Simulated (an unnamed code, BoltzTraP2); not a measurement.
## Carriers in Cu2O (Cuprite)

Wanted: the gap, valleys, effective masses and constant-relaxation-time transport of Cu2O (Cuprite).

Method: DFT PBEsol, scalar-relativistic, plane waves, PAW, in the unnamed code.

**What experiment says.**

For Cu2O, cuprite (literature value for bulk), “Importance of surface oxygen vacancies for ultrafast hot carrier relaxation and transport in Cu2O” (2021, arxiv:2103.03167) quotes earlier work: band gap (direct band gap, experimental column) 2.17 eV.

For Cu2O, cuprite (bulk crystal), “The phonon assisted absorption of excitons in Cu2O” (2017, arxiv:1705.09521) quotes earlier work: effective mass (electron, Gamma6+ lowest conduction band at k=0) 0.985 m0 [Literature cyclotron-resonance mass, may include polaron enhancement; temperature not …].

The database entry behind the starting cell differs from later determinations by our own check (0.1 to 0.3 % short, probably kX units), so it need not match the best structure at ambient conditions.

### 1. The starting structure

It takes space group Pn-3m (No. 224, cubic). The conventional cell has a = 4.260 Å, b = 4.260 Å, c = 4.260 Å, α = 90.00°, β = 90.00°, γ = 90.00°. Nearest to Cu lie 2 O at 1.84 Å. Nearest to O lie 4 Cu at 1.84 Å. Farther neighbours and most contacts between anions are not listed.

### 2. A first look on a coarse mesh

A cheap first run: it tells metal from semiconductor and sets the mesh and the occupations of what follows.

Contents of input.yaml:

```yaml
crystal:
  lattice:
    - [4.26, 0.0, 0.0]
    - [0.0, 4.26, 0.0]
    - [0.0, 0.0, 4.26]
  atoms:
    - { symbol: Cu, position: [0.25, 0.25, 0.25] }
    - { symbol: Cu, position: [0.25, 0.75, 0.75] }
    - { symbol: Cu, position: [0.75, 0.75, 0.25] }
    - { symbol: Cu, position: [0.75, 0.25, 0.75] }
    - { symbol: O, position: [0.0, 0.0, 0.0] }
    - { symbol: O, position: [0.5, 0.5, 0.5] }
kpoints:
  mp_grid: { grid: [4, 4, 4] }
hamiltonian:
  xc: pbesol
scf:
  occupations: { method: gaussian, width: 0.05 }
output:
  forces: true
  stress: true
  eigenvalues: true
```

Launch:

```
$ dft run input.yaml --threads 4 --pin off --max-ram 16384MiB --backend cpu --events-out ev --progress --plain --runs-dir out
```

Numbers of over 12 decimals in the logs are rounded to 6 here.

What it wrote:

```text
Engine: dft, aarch64-unknown-linux-gnu
Pseudopotentials: kind: paw
Pseudopotential: Cu, paw, valence charge 19, recommended cutoff 420 eV (normal), Cu.paw
Pseudopotential: O, paw, valence charge 6, recommended cutoff 420 eV (normal), O.paw
Functional definition: PBEsol
  exchange = pbesol_x
  correlation = pbesol_c
Crystal: 6 atoms, lattice volume = 77.309 Å³
Basis set: ecut = 420 eV, 1503 PW (Γ), exchange–correlation on 60×60×60 points (8 copies of the dense FFT grid, shifted against one another)
Bands: 53, of which v1, the nominal top of the filled ones, is band 44 counted from 1 (43 counted from 0)
Symmetry: 48 space group operations
Space group: Pn-3m (ITA 224), of the structure as read, at distance tolerance 4.3e-5 Å
k-points: 10 of 64
Non-local potential: Cu, projectors of the file, l = 0: 3, l = 1: 2, l = 2: 3, l = 3: 1
Non-local potential: O, projectors of the file, l = 0: 2, l = 1: 2, l = 2: 1
PAW form: soft (Blöchl's): semilocal exchange-correlation on the pseudo side does not see the compensation charge
PAW frozen core: Cu, regenerated for the run's functional, and the local potential with it (the file was generated under x = pbe(κ = 0.804, μ = 0.219515), c = pbe(β = 0.066725))
PAW frozen core: O, regenerated for the run's functional, and the local potential with it (the file was generated under x = pbe(κ = 0.804, μ = 0.219515), c = pbe(β = 0.066725))
PAW one-centre angular grid: Cu, 590 points (default); XC on 64 Gauss nodes
PAW one-centre angular grid: O, 110 points (default); XC on 64 Gauss nodes
Initial density: superposition of atomic densities (neutral atoms: chi_scale 0, normalization atom), corrected by the library's trained network
Initial wavefunctions: pseudopotential atomic-orbital guess
Functional: x = pbesol(κ = 0.804, μ = 0.123457), c = pbesol(β = 0.046)
SCF iter   1: F=—  HF=-27473.957102 eV  |F-HF|=—  |Δ(HF+E_count)|=         —  Δρ=1.93e-2  dr2=1.88e-1  ethr=1.77e-3  ⟨swp⟩=6.3  Hψ=1954  notcnv=0  defer=2
preconditioner: auto → Resta (q_TF=auto, 2.788 Å⁻¹)  ε∞=11.2  [insulator: Δε(μ)=0.493 eV  Ē_g=9.890 eV  σ=0.050 eV  W_gap=1.00  n_scr=26 (ndim 8)  ℏωp=31.6 eV  f_vac=0.023  D(μ)=0.00/eV (n_scr^D=0)  ε∞_Penn≈11.2]
SCF iter   2: F=—  HF=-27473.925714 eV  |F-HF|=—  |Δ(HF+E_count)|=   3.14e-2  Δρ=9.33e-3  dr2=3.49e-2  ethr=2.14e-4  ⟨swp⟩=2.1  Hψ=940  notcnv=0  defer=30
SCF iter   3: F=—  HF=-27473.912776 eV  |F-HF|=—  |Δ(HF+E_count)|=   1.29e-2  Δρ=3.86e-3  dr2=7.64e-3  ethr=3.97e-5  ⟨swp⟩=2.0  Hψ=890  notcnv=0  defer=20
automatic band count: iteration 3 solves 52 bands in place of 53: the levels show a gap, and the empty bands left out lie too high to hold charge; the band table lists the bands solved (type scf.n_extra_bands for more)
SCF iter   4: F=—  HF=-27473.911566 eV  |F-HF|=—  |Δ(HF+E_count)|=   1.21e-3  Δρ=1.33e-3  dr2=1.16e-3  ethr=8.69e-6  ⟨swp⟩=1.9  Hψ=591  notcnv=0  defer=20
SCF iter   5: F=—  HF=-27473.911396 eV  |F-HF|=—  |Δ(HF+E_count)|=   1.70e-4  Δρ=3.64e-4  dr2=6.00e-5  ethr=1.32e-6  ⟨swp⟩=2.2  Hψ=670  notcnv=0  defer=20
SCF iter   6: F=—  HF=-27473.911310 eV  |F-HF|=—  |Δ(HF+E_count)|=   8.60e-5  Δρ=8.28e-5  dr2=4.67e-6  ethr=6.82e-8  ⟨swp⟩=2.1  Hψ=752  notcnv=0  defer=20
SCF iter   7: F=—  HF=-27473.911310 eV  |F-HF|=—  |Δ(HF+E_count)|=  9.64e-10  Δρ=3.73e-5  dr2=8.78e-7  ethr=5.31e-9  ⟨swp⟩=1.0  Hψ=500  notcnv=0  defer=20
SCF iter   8: F=-27473.911310 eV  HF=-27473.911310 eV  |F-HF|=8.40e-10  |Δ(HF+E_count)|=   1.58e-8  Δρ=2.65e-6  dr2=5.30e-9  ethr=1.14e-10  ⟨swp⟩=6.3  Hψ=2075  notcnv=0
SCF 1 converged in 8 iterations: F = -27473.911310 eV  dr2 = 5.30e-9
  greatest PAW one-centre occupation: 1.000 electrons in one spin orbital (limit 2), on the Cu atom at site 2 (counted from 0), in its partial waves of l = 0
SCF converged after 8 iterations
Free energy (F): -27473.911310 eV
Harris-Foulkes:  -27473.911310 eV  (|F-HF|=8.40e-10)
Internal energy: -27473.911310 eV  (E = F + TS)
E sigma→0 (E₀):  -27473.911310 eV
Fermi energy:    11.086055 eV
--- Per-component energies (eV) ---
  E_band       = -1838.997925
  E_kinetic    = 1543.218304
  E_local      = -19733.883688  (includes V_loc(G=0)·N_el)
  E_nonlocal   = 1684.478089
  E_hartree    = 8599.727295
  E_xc         = -493.692421
  E_vxc        = -637.853846  (∫ρ·V_xc dr)
  E_paw        = -6824.401070  (= ΣΔE_a)
  E_vpaw       = -1894.423070  (= ΣTr[D̂ρ^β])
  E_aug_tail   = 0.005946  (compensation charges beyond the density's cutoff)
  E_ewald      = -12250.259150
  E_core_change = 0.895385  (= ΣΔE_core)
  E_smearing   = -0.000000  (= −TS)
  E_closure    = -0.000000  (closes the sum)
  Σ components = -27473.911310   (vs F -27473.911310, Δ=0.00e0)
--- Forces (eV/Å), atoms counted from 1 ---
  atom   1  Cu     0.00000000    -0.00000000     0.00000000
  atom   2  Cu     0.00000000    -0.00000000    -0.00000000
  atom   3  Cu     0.00000000    -0.00000000    -0.00000000
  atom   4  Cu     0.00000000    -0.00000000     0.00000000
  atom   5  O     -0.00000000     0.00000000     0.00000000
  atom   6  O     -0.00000000     0.00000000     0.00000000
  max |Σ_I F_I| component: 3.47e-18 eV/Å
--- Stress (GPa, compression-positive) ---
       -3.119000       0.000000       0.000000
       -0.000000      -3.119000       0.000000
        0.000000       0.000000      -3.119000
  P = ⅓ Tr σ = -3.1190 GPa (-31.190 kbar)
--- Band table (eV; the first three rows and the last of 10) ---
  k-point 0: bands = [... 40 lower, 9.2833, 10.8342, 10.8342, 10.8342, 11.3325, 11.9740, 11.9740, 18.6966, ... 4 higher]
  k-point 1: bands = [... 40 lower, 9.2872, 9.4490, 10.6824, 10.6824, 11.8588, 12.9015, 13.3768, 17.7457, ... 4 higher]
  k-point 2: bands = [... 40 lower, 9.6414, 9.6414, 10.4314, 10.4314, 13.0544, 13.0544, 14.9880, 14.9880, ... 4 higher]
  k-point 9: bands = [... 40 lower, 9.8274, 10.2662, 10.2662, 10.2662, 13.1973, 13.1973, 13.1973, 15.6722, ... 4 higher]
```

Wall time 1.2 s (4 threads of Arm Neoverse V2, shared host); peak memory 0.38 GiB; 3 s of CPU time.

Reading the cycles: dr2 is the Hartree energy of the density residual (eV), the measure of convergence; HF is the Harris–Foulkes estimate of the energy, which meets the free energy F at convergence.

A gap read on the k-mesh alone can miss the band edges.

This step gave:

```
free energy                         : -27473.9113 eV
pressure                            : -3.119 GPa
energy per atom                     : -4578.9852 eV
volume per atom                     : 12.88 Å³
VBM k                               : 0, 0, 0
CBM k                               : 0, 0, 0
gap on the ground-state mesh        : 0.4982 eV
direct gap on the ground-state mesh : 0.4982 eV
```

The cell starts stretched (-3.1 GPa), and the mesh shows a gap of 0.50 eV.

### 3. The cell as tabulated

The cell keeps its given size, so that the results do not carry the functional's error in volume. Symmetry or small forces leave the ions in place.

Edit input.yaml of step 2 so:

```diff
@@ -13,3 +13,3 @@
 kpoints:
-  mp_grid: { grid: [4, 4, 4] }
+  mp_grid: { grid: [8, 8, 8] }
 hamiltonian:
@@ -17,3 +17,3 @@
 scf:
-  occupations: { method: gaussian, width: 0.05 }
+  occupations: { method: gaussian, width: 0.02 }
 output:
@@ -22 +22,2 @@
   eigenvalues: true
+  populations: true
```

What it wrote:

```text
[...]
Crystal: 6 atoms, lattice volume = 77.309 Å³
Basis set: ecut = 420 eV, 1503 PW (Γ), exchange–correlation on 60×60×60 points (8 copies of the dense FFT grid, shifted against one another)
Bands: 53, of which v1, the nominal top of the filled ones, is band 44 counted from 1 (43 counted from 0)
Symmetry: 48 space group operations
[...]
k-points: 35 of 512
[...]
SCF iter   1: F=—  HF=-27473.972957 eV  |F-HF|=—  |Δ(HF+E_count)|=         —  Δρ=1.99e-2  dr2=2.02e-1  ethr=1.77e-3  ⟨swp⟩=6.3  Hψ=6410  notcnv=0  defer=2
[...]
SCF iter   8: F=-27473.924407 eV  HF=-27473.924407 eV  |F-HF|=1.38e-9  |Δ(HF+E_count)|=   1.93e-9  Δρ=2.89e-6  dr2=5.70e-9  ethr=1.14e-10  ⟨swp⟩=7.2  Hψ=7571  notcnv=0
SCF 1 converged in 8 iterations: F = -27473.924407 eV  dr2 = 5.70e-9
[...]
SCF converged after 8 iterations
Free energy (F): -27473.924407 eV
[...]
Internal energy: -27473.924407 eV  (E = F + TS)
E sigma→0 (E₀):  -27473.924407 eV
Fermi energy:    11.076296 eV
[...]
--- Stress (GPa, compression-positive) ---
       -3.272253       0.000000       0.000000
        0.000000      -3.272253       0.000000
        0.000000       0.000000      -3.272253
  P = ⅓ Tr σ = -3.2723 GPa (-32.723 kbar)
--- Band table (eV; the first three rows and the last of 35) ---
  k-point 0: bands = [... 40 lower, 9.2783, 10.8268, 10.8268, 10.8268, 11.3249, 11.9741, 11.9741, 18.6929, ... 5 higher]
  k-point 1: bands = [... 40 lower, 9.2628, 10.2217, 10.7875, 10.7875, 11.4615, 12.2315, 12.6229, 18.3580, ... 5 higher]
  k-point 2: bands = [... 40 lower, 9.2802, 9.4441, 10.6749, 10.6749, 11.8516, 12.9010, 13.3723, 17.7453, ... 5 higher]
  k-point 34: bands = [... 40 lower, 9.8188, 10.2600, 10.2600, 10.2600, 13.1954, 13.1954, 13.1954, 15.6672, ... 5 higher]
--- Löwdin populations: 6 sites ---
  site symbol       q [e]
     0     Cu     18.4472
     1     Cu     18.4472
     2     Cu     18.4472
     3     Cu     18.4472
     4      O      6.9160
     5      O      6.9160
  spilling = 0.004311 (of n_electrons = 88.000000)
```

Wall time 2.3 s (4 threads); peak memory 0.45 GiB; 8.6 s of CPU time.

This step gave:

```
free energy     : -27473.9244 eV
pressure        : -3.272 GPa
energy per atom : -4578.9874 eV
```

At this level the gap is 0.50 eV on the k-mesh of the self-consistent run, which can miss the band edges.

### 4. Band mesh and path

A mesh of 12×12×12 points at fixed density shows where the extrema lie and feeds the interpolation.

input.yaml, the sections that differ from step 3:

```yaml
kpoints:
  mp_grid: { grid: [8, 8, 8] }
  band_path:
    path:
      - [[0.0, 0.0, 0.0], [0.0, 0.5, 0.0], [0.5, 0.5, 0.0], [0.0, 0.0, 0.0], [0.5, 0.5, 0.5], [0.0, 0.5, 0.0]]
      - [[0.5, 0.5, 0.5], [0.5, 0.5, 0.0]]
    npoints: 8
scf:
  occupations: { method: gaussian, width: 0.01 }
  n_extra_bands: 12
output:
  eigenvalues: true
  boltztrap: { nscf_kmesh: [12, 12, 12] }
checkpoint:
  read: start.run
  write: ck
  compress: false
  write_wavefunctions: false
  write_every: 100000
# crystal, hamiltonian: as in step 3
```

What it wrote:

```text
Warning: checkpoint.read: basis.xc_grid differs: saved 2, current 1 (points along each axis for each point of the dense box; where the key is left out runs that use forces, runs that use the stress, dielectric runs by a finite field, finite-displacement phonons, runs of phonons.displacement_patterns under a GGA or a meta-GGA, phonons by method: dfpt, dielectric runs by the response, runs on support functions, runs on [...]
[...]
Crystal: 6 atoms, lattice volume = 77.309 Å³
Basis set: ecut = 420 eV, 1503 PW (Γ)
Bands: 56, of which v1, the nominal top of the filled ones, is band 44 counted from 1 (43 counted from 0)
Symmetry: 48 space group operations
[...]
k-points: 35 of 512
[...]
iter 1 solved again at ethr=9.36e-8 eV; its pass at ethr=3.10e-3 eV (dr2=8.23e-5 eV) is discarded
SCF iter   1: F=—  HF=-27473.924413 eV  |F-HF|=—  |Δ(HF+E_count)|=         —  Δρ=2.89e-6  dr2=5.84e-9  ethr=9.36e-8  ⟨swp⟩=3.1  Hψ=12229  notcnv=0
eigensolver tolerance schedule: the retry pair's looser diagonalisation over-reported the residual by 14109.69 of it (diagonalisation noise at 0.74 of the residual, at the tolerance the schedule requests for it); recorded, not acted on — ethr = c·dr2/N_el stays at c = 1.0e-1
[...]
SCF iter   2: F=-27473.924413 eV  HF=-27473.924413 eV  |F-HF|=8.66e-10  |Δ(HF+E_count)|=   5.63e-8  Δρ=3.72e-6  dr2=5.12e-9  ethr=6.63e-12  ⟨swp⟩=4.7  Hψ=6006  notcnv=0
SCF 1 converged in 2 iterations: F = -27473.924413 eV  dr2 = 5.12e-9
[...]
NSCF: frozen V_eff on 50 k-points
[...]
SCF converged after 2 iterations
Free energy (F): -27473.924413 eV
[...]
Internal energy: -27473.924413 eV  (E = F + TS)
E sigma→0 (E₀):  -27473.924413 eV
Fermi energy:    11.075928 eV
[...]
--- Band table (eV; the first three rows and the last of 35) ---
  k-point 0: bands = [... 40 lower, 9.2783, 10.8267, 10.8267, 10.8267, 11.3249, 11.9741, 11.9741, 18.6929, ... 8 higher]
  k-point 1: bands = [... 40 lower, 9.2628, 10.2216, 10.7874, 10.7874, 11.4615, 12.2315, 12.6229, 18.3580, ... 8 higher]
  k-point 2: bands = [... 40 lower, 9.2802, 9.4440, 10.6748, 10.6748, 11.8516, 12.9010, 13.3723, 17.7453, ... 8 higher]
  k-point 34: bands = [... 40 lower, 9.8188, 10.2599, 10.2599, 10.2599, 13.1954, 13.1954, 13.1954, 15.6672, ... 8 higher]
```

It took 5.5 s on 4 threads; peak memory 0.46 GiB.

Electronic bands along the path, in eV, zero at the Fermi level of the run; v1 is the highest filled band, c1 the lowest empty one:

```csv
point,v4,v3,v2,v1,c1,c2,c3,c4
Γ,-1.80,-0.25,-0.25,-0.25,0.25,0.90,0.90,7.62
halfway,-1.80,-1.63,-0.40,-0.40,0.78,1.82,2.30,6.67
X,-1.44,-1.44,-0.65,-0.65,1.97,1.97,3.91,3.91
halfway,-1.49,-1.49,-0.80,-0.80,1.94,1.94,3.60,3.60
M,-1.46,-1.46,-0.91,-0.91,1.60,1.60,3.56,3.56
halfway,-1.74,-1.50,-0.83,-0.53,1.18,2.23,2.87,5.08
Γ,-1.80,-0.25,-0.25,-0.25,0.25,0.90,0.90,7.62
halfway,-1.74,-1.11,-1.11,-0.73,1.57,2.85,2.85,4.29
R,-1.26,-0.82,-0.82,-0.82,2.12,2.12,2.12,4.59
halfway,-1.52,-1.34,-0.96,-0.82,2.01,2.61,2.76,4.20
X,-1.44,-1.44,-0.65,-0.65,1.97,1.97,3.91,3.91
jump to R,-1.26,-0.82,-0.82,-0.82,2.12,2.12,2.12,4.59
halfway,-1.20,-1.20,-1.12,-0.85,1.46,2.98,2.98,3.18
M,-1.46,-1.46,-0.91,-0.91,1.60,1.60,3.56,3.56
```

The path shows a direct gap of 0.50 eV (valence top at Γ, conduction bottom at Γ).

### 5. Curvature at the band edges

The curvature is taken from levels at small steps around each extremum, in 13 directions and at two step lengths.

input.yaml, the sections that differ from step 4:

```yaml
kpoints:
  mp_grid: { grid: [8, 8, 8] }
output:
  eigenvalues: true
  eigenstates:
    kpoints:
      - [0.0, 0.0, 0.0]
      - [0.005424, 0.0, 0.0]
      - [0.0, 0.005424, 0.0]
      - [0.0, 0.0, 0.005424]
      - [0.003835348, 0.003835348, 0.0]
      - [0.003835348, -0.003835348, 0.0]
      - [0.003835348, 0.0, 0.003835348]
      - [0.003835348, 0.0, -0.003835348]
      [... 151 more points cut here ...]
# crystal, hamiltonian, scf, checkpoint: as in step 4
```

What it wrote:

```text
[...]
Crystal: 6 atoms, lattice volume = 77.309 Å³
Basis set: ecut = 420 eV, 1503 PW (Γ)
Bands: 56, of which v1, the nominal top of the filled ones, is band 44 counted from 1 (43 counted from 0)
Symmetry: 48 space group operations
[...]
k-points: 35 of 512
[...]
SCF iter   2: F=-27473.924413 eV  HF=-27473.924413 eV  |F-HF|=8.66e-10  |Δ(HF+E_count)|=   5.63e-8  Δρ=3.72e-6  dr2=5.12e-9  ethr=6.63e-12  ⟨swp⟩=4.7  Hψ=6006  notcnv=0
SCF 1 converged in 2 iterations: F = -27473.924413 eV  dr2 = 5.12e-9
[...]
SCF converged after 2 iterations
Free energy (F): -27473.924413 eV
[...]
Internal energy: -27473.924413 eV  (E = F + TS)
E sigma→0 (E₀):  -27473.924413 eV
Fermi energy:    11.075928 eV
[...]
--- Band table (eV; the first three rows and the last of 35) ---
  k-point 0: bands = [... 40 lower, 9.2783, 10.8267, 10.8267, 10.8267, 11.3249, 11.9741, 11.9741, 18.6929, ... 8 higher]
  k-point 1: bands = [... 40 lower, 9.2628, 10.2216, 10.7874, 10.7874, 11.4615, 12.2315, 12.6229, 18.3580, ... 8 higher]
  k-point 2: bands = [... 40 lower, 9.2802, 9.4440, 10.6748, 10.6748, 11.8516, 12.9010, 13.3723, 17.7453, ... 8 higher]
  k-point 34: bands = [... 40 lower, 9.8188, 10.2599, 10.2599, 10.2599, 13.1954, 13.1954, 13.1954, 15.6672, ... 8 higher]
```

Wall time 7.3 s (4 threads); peak memory 0.57 GiB; 28 s of CPU time.

Numbers from this step:

```yaml
gap: 0.4982 eV
least_direct_gap_at_the_extrema: 0.4982 eV
```

Principal masses from central differences at 0.008 and 0.03 1/Å; none where several bands meet, where no mass tensor could be fitted or where the gap at the point is too small for a parabola. Band extrema:

```
      band  point    k1    k2    k3  valleys in the zone  degeneracy  E - E_VBM (eV)  direct gap there (eV)  m1 (m_e)  m2 (m_e)  m3 (m_e)  DOS mass of one valley (m_e)  conductivity mass (m_e)  non-parabolicity (1/eV)
conduction      Γ     0     0     0                    1           1          0.4982                 0.4982      0.94      0.94      0.94                          0.94                     0.94                        -
   valence      Γ     0     0     0                    1           3               0                 0.4982         -         -         -                             -                        -                        -
   valence      R  -0.5  -0.5  -0.5                    1           3         -0.5668                  2.936         -         -         -                             -                        -                        -
```

Cartesian directions of the cell. Directional masses, by row:

```
      band  point  branch from the edge  offset from the edge (eV)  m along 100 (m_e)  m along 010 (m_e)  m along 001 (m_e)  m along 110 (m_e)  m along 101 (m_e)  m along 011 (m_e)  m along 111 (m_e)
conduction      Γ                     1                          0               0.94               0.94               0.94               0.94               0.94               0.94               0.94
   valence      Γ                     1                          0               3.27               3.27               3.27               3.27               3.27               3.27               3.04
   valence      Γ                     2                          0               3.27               3.27               3.27              0.459              0.459              0.459               0.25
   valence      Γ                     3                          0               0.13               0.13               0.13              0.171              0.171              0.171               0.25
   valence      R                     1                          0               12.2               12.2               12.2               15.6               15.6               15.6               2.28
   valence      R                     2                          0              0.838              0.838              0.838              0.834              0.834              0.834               2.28
   valence      R                     3                          0              0.838              0.838              0.838              0.824              0.824              0.824              0.628
```

Band alignment, in eV, zero at the valence-band maximum:

```csv
,energy (eV)
conduction Γ,0.50
valence Γ,0.00
valence Γ,0.00
valence Γ,0.00
valence R,-0.57
valence R,-0.57
valence R,-0.57
```

The refined gap is 0.498 eV, within a few meV of the value on the ground-state mesh. The valence top is threefold here, which spin–orbit coupling would split.

(Continued in part 2 of 3.)

[Launcher and loader lines and one remark on files are left out of these logs.]

[Logs are printed without paths, hosts, clocks, repeated set-up lines and the standing remarks that a program may print on its own settings, such as how far it seeks lower states.]

[Hosts, paths, dates, database ids (printed as entryN), source tags and the programs' standing remarks are cut or masked in the printed files.]
